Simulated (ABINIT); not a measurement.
# Beyond one shot: GaAs (F-43m), part 3 of 3

Wanted: G0W0 and self-consistent gaps of GaAs (F-43m), with the cost of the cycles.

ABINIT 10.8.3; LDA and many-body steps on it, plane waves. Known limits of the many-body steps: not at the basis limit; screening runs away on this mesh; no spin-orbit coupling; coarse k mesh.

So far. Step 8 (evGW0, cycle 4): Against the cycle before, the gap moves by −0.002 eV. Step 11 (evGW, cycle 1): Against G0W0 in ABINIT (4×4×4 mesh, 239 bands, screening to 244.9 eV, Godby-Needs plasmon pole), the gap moves by +0.122 eV.

## Step 13: Screening, 4×4×4 mesh, 239 bands, screening to 244.9 eV

This step: RPA screening on LDA from quasiparticle energies, plane waves, norm-conserving pseudopotentials.

The input, run.abi:

```
acell 3*1.0 Angstrom
rprim 
  0.000000000000 2.826850000000 2.826850000000
  2.826850000000 0.000000000000 2.826850000000
  2.826850000000 2.826850000000 0.000000000000
ntypat 2
znucl 31 33
natom 2
typat 1 2
xred 
  0.000000000000 0.000000000000 0.000000000000
  0.250000000000 0.250000000000 0.250000000000
pp_dirpath "pseudos"
pseudos "Ga.upf, As.upf"
ecut 45
ngkpt 4 4 4
nshiftk 1
shiftk 0 0 0
kptopt 1
chksymbreak 0
istwfk *1
occopt 1
irdwfk 1
optdriver 3
nband 239
ecuteps 9
inclvkb 2
awtr 1
symchi 1
irdqps 1
gwcalctyp 10
nqptdm 7
qptdm 
  0.2500000000 0.0000000000 0.0000000000
  0.5000000000 0.0000000000 0.0000000000
  0.2500000000 0.2500000000 0.0000000000
  0.5000000000 0.2500000000 0.0000000000
  -0.2500000000 0.2500000000 0.0000000000
  0.5000000000 0.5000000000 0.0000000000
  -0.2500000000 0.5000000000 0.2500000000
indata_prefix "in"
outdata_prefix "out"
tmpdata_prefix "tmp"
```

The input, mrgscr.stdin:

```
2
merged
q0_SCR
out_SCR
1
```

On the command line:

```bash
> OMP_NUM_THREADS=1 mpirun -n 4 abinit run.abi > log; mrgscr < mrgscr.stdin
```

The log of the run:

```text
.Version 10.8.3 of ABINIT. v10.8.2 released Aug 2026.

 Symmetries : space group F-4 3 m (#216); Bravais cF (face-center cubic)
[... echo of the input left out ...]
== DATASET  1 ==================================================================
-   mpi_nproc: 4, omp_nthreads: 1 (-1 if OMP is not activated)

--- !DatasetInfo
iteration_state: {dtset: 1, }
dimensions: {natom: 2, nkpt: 8, mband: 239, nsppol: 1, nspinor: 1, nspden: 1, mpw: 4477, }
cutoff_energies: {ecut:  45.0, pawecutdg:  -1.0, }
[...]
q-point number  1        q = ( 0.250000, 0.000000, 0.000000) [r.l.u.]
--------------------------------------------------------------------------------
[... chi0 elements left out ...]
  Average fulfillment of the sum rule on Im[epsilon] for q-point    2 :     63.70  [%]

--------------------------------------------------------------------------------
  q-point number  2        q = ( 0.500000, 0.000000, 0.000000) [r.l.u.]
--------------------------------------------------------------------------------
[... chi0 elements left out ...]
  Average fulfillment of the sum rule on Im[epsilon] for q-point    3 :     59.84  [%]

 [... 5 further q-points ...]
```

Elapsed: 4.1 min, on 4 MPI ranks of Arm Neoverse V1, shared host; peak memory 2.3 GiB; 16 min of CPU time.

Numbers from this step:

* plasma frequency: 36.65 eV
* plane waves in the screening matrix: 411

This screening reads the quasiparticle levels of the cycle before.

## Step 14: evGW, cycle 2

This step: evGW on LDA, plane waves, norm-conserving pseudopotentials.

run.abi, as its differences from that of step 13:

```diff
@@ -23,12 +23,10 @@
 irdwfk 1
-optdriver 3
+optdriver 4
 nband 239
-ecuteps 9
-inclvkb 2
-awtr 1
-symchi 1
-irdqps 1
 gwcalctyp 10
-nqptdm 7
-qptdm 
+ecutsigx 45
+symsigma 1
+nkptgw 8
+kptgw 
+  0.0000000000 0.0000000000 0.0000000000
   0.2500000000 0.0000000000 0.0000000000
@@ -40,2 +38,15 @@
   -0.2500000000 0.5000000000 0.2500000000
+bdgw 
+  20 26
+  20 26
+  20 26
+  20 26
+  20 26
+  20 26
+  20 26
+  20 26
+ecuteps 9
+irdscr 1
+ppmodel 1
+irdqps 1
 indata_prefix "in"
```

On the command line:

```bash
> OMP_NUM_THREADS=1 mpirun -n 4 abinit run.abi > log
```

The log of the run:

```text
.Version 10.8.3 of ABINIT. v10.8.2 released Aug 2026.

 Symmetries : space group F-4 3 m (#216); Bravais cF (face-center cubic)
[... echo of the input left out ...]
== DATASET  1 ==================================================================
-   mpi_nproc: 4, omp_nthreads: 1 (-1 if OMP is not activated)

--- !DatasetInfo
iteration_state: {dtset: 1, }
dimensions: {natom: 2, nkpt: 8, mband: 239, nsppol: 1, nspinor: 1, nspden: 1, mpw: 4477, }
cutoff_energies: {ecut:  45.0, pawecutdg:  -1.0, }
[...]
.  kptgw no:  6; Maximum DeltaE = (   0.003  -0.000) for band index:  2
.  kptgw no:  7; Maximum DeltaE = (   0.030   0.000) for band index:  1
.  kptgw no:  8; Maximum DeltaE = (   0.004   0.000) for band index:  3

== END DATASET(S) ==============================================================
================================================================================

 -outvars: echo values of variables after computation  --------
           etotal      0.0000000000E+00
            nband         239
             nkpt           8
          spgroup         216
 [... the other variables as echoed above ...]

 Calculation completed.
```

It took 9.1 min on 4 MPI ranks; peak memory 2.4 GiB; 36 min of CPU time.

Numbers from this step:

```
quasiparticle gap on the mesh                         : 1.222 eV
gap of the density functional on the mesh             : 0.2656 eV
k of the valence top                                  : 0, 0, 0
k of the conduction bottom                            : 0, 0, 0
least direct quasiparticle gap on the computed points : 1.222 eV
```

Against the cycle before, the gap moves by +0.007 eV.

## Step 15: Side by side

Times are wall times on 4 MPI ranks of Arm Neoverse V1, shared host, good to a factor of about two. A run's time includes the screening step that it read.

```tsv
run	mesh	bands	screening cutoff (eV)	DFT gap (eV)	gap on the mesh (eV)	direct (eV)	ε∞ used	time
G0W0	4×4×4	239	244.9	0.266	1.093	1.093	820.83	6.1 min
evGW0, cycle 1	4×4×4	239	244.9	0.266	1.296	1.296	820.83	14 min
evGW0, cycle 2	4×4×4	239	244.9	0.266	1.156	1.156	820.83	14 min
evGW0, cycle 3	4×4×4	239	244.9	0.266	1.175	1.175	820.83	14 min
evGW0, cycle 4	4×4×4	239	244.9	0.266	1.173	1.173	820.83	14 min
evGW, cycle 1	4×4×4	239	244.9	0.266	1.215	1.215	241.26	13 min
evGW, cycle 2	4×4×4	239	244.9	0.266	1.222	1.222	225.72	14 min
```

## Step 16: Outcome

- G0W0: 1.093 eV
- evGW0, cycle 1: 1.296 eV
- evGW0, cycle 2: 1.156 eV
- evGW0, cycle 3: 1.175 eV
- evGW0, cycle 4: 1.173 eV
- evGW, cycle 1: 1.215 eV
- evGW, cycle 2: 1.222 eV
- known limits: not at the basis limit; screening runs away on this mesh; no spin-orbit coupling; coarse k mesh

What this shows: Only the bands that the input lists are updated; the others, empty or deep, keep the functional's energies or take a rigid shift. The evGW loop starts from the last levels of evGW0, so its cycles and time come on top of those. evGW0 ends at 1.17 eV, +0.08 eV from G0W0, after 4 cycles that took 36 min beside the first screening; the last moved the gap by 0.002 eV. evGW ends at 1.22 eV, +0.13 eV from G0W0, after 2 cycles that took 27 min beside the first screening; the last moved the gap by 0.007 eV. The first cycle of evGW0 takes the full correction, without the factor Z, so it overshoots the one-shot value. Against experiment, by evGW, cycle 2: the direct gap of 1.22 eV lies −0.29 eV from the measured 1.51 eV (exciton, 77 K, 2020); the direct gap of 1.22 eV lies −0.19 eV from the measured 1.412 ± 0.01 eV (direct, 300 K, 2008); the direct gap of 1.22 eV lies −0.20 eV from the measured 1.42 eV (direct, 300 K, 2004); the direct gap of 1.22 eV lies −0.20 eV from the measured 1.418 ± 0.005 eV (direct, 300 K, 2008). An exciton line or allowed optical edge lies below the quasiparticle gap by the binding energy; a forbidden edge can push the onset above it. These are gaps on the mesh, at modest bands and cutoff. The calculation has static nuclei and no excitons; a measured gap holds zero-point and thermal motion, which mostly lowers it. Bands and cutoff are finite, so the gap is not at the basis limit. The miss can reach some tenths of an eV and take either sign; the mesh is an error of its own. The 4×4×4 mesh is coarse for this cell, which bears on the long-range parts of exchange and screening. On this mesh the RPA ε∞ passes 90, more than nearly any semiconductor shows; a coarse mesh does this where one point with a narrow direct gap carries much weight. The screening is then too strong, and the G0W0 gap should not be taken as the material's. In the updated screening the q = 0 part is built from Kohn-Sham bands under a rigid shift, the other q from the quasiparticle levels. The many-body steps are scalar-relativistic: spin-orbit coupling is not in them.

[Paths, hosts, dates, memory and timing lines, banners, echoed tables and standing remarks are left out of the program output.]

[Logs are printed without paths, hosts, clocks, repeated set-up lines and the standing remarks that a program may print on its own settings, such as how far it seeks lower states.]

[Runs of the session that timed out or met a known fault of the program may be left out.]

[Hosts, paths, dates, database ids (printed as entryN), source tags and the programs' standing remarks are cut or masked in the printed files.]

[G0W0 gaps are taken among the corrected bands and points alone; a level outside them can change the order at an edge.]

[Where the unnamed code stands beside ABINIT at settings called matched, ABINIT's density can come from a denser mesh and the files from another edition; pairs whose starting gaps differed by over 0.03 eV were left out, so agreement reads better than it is.]
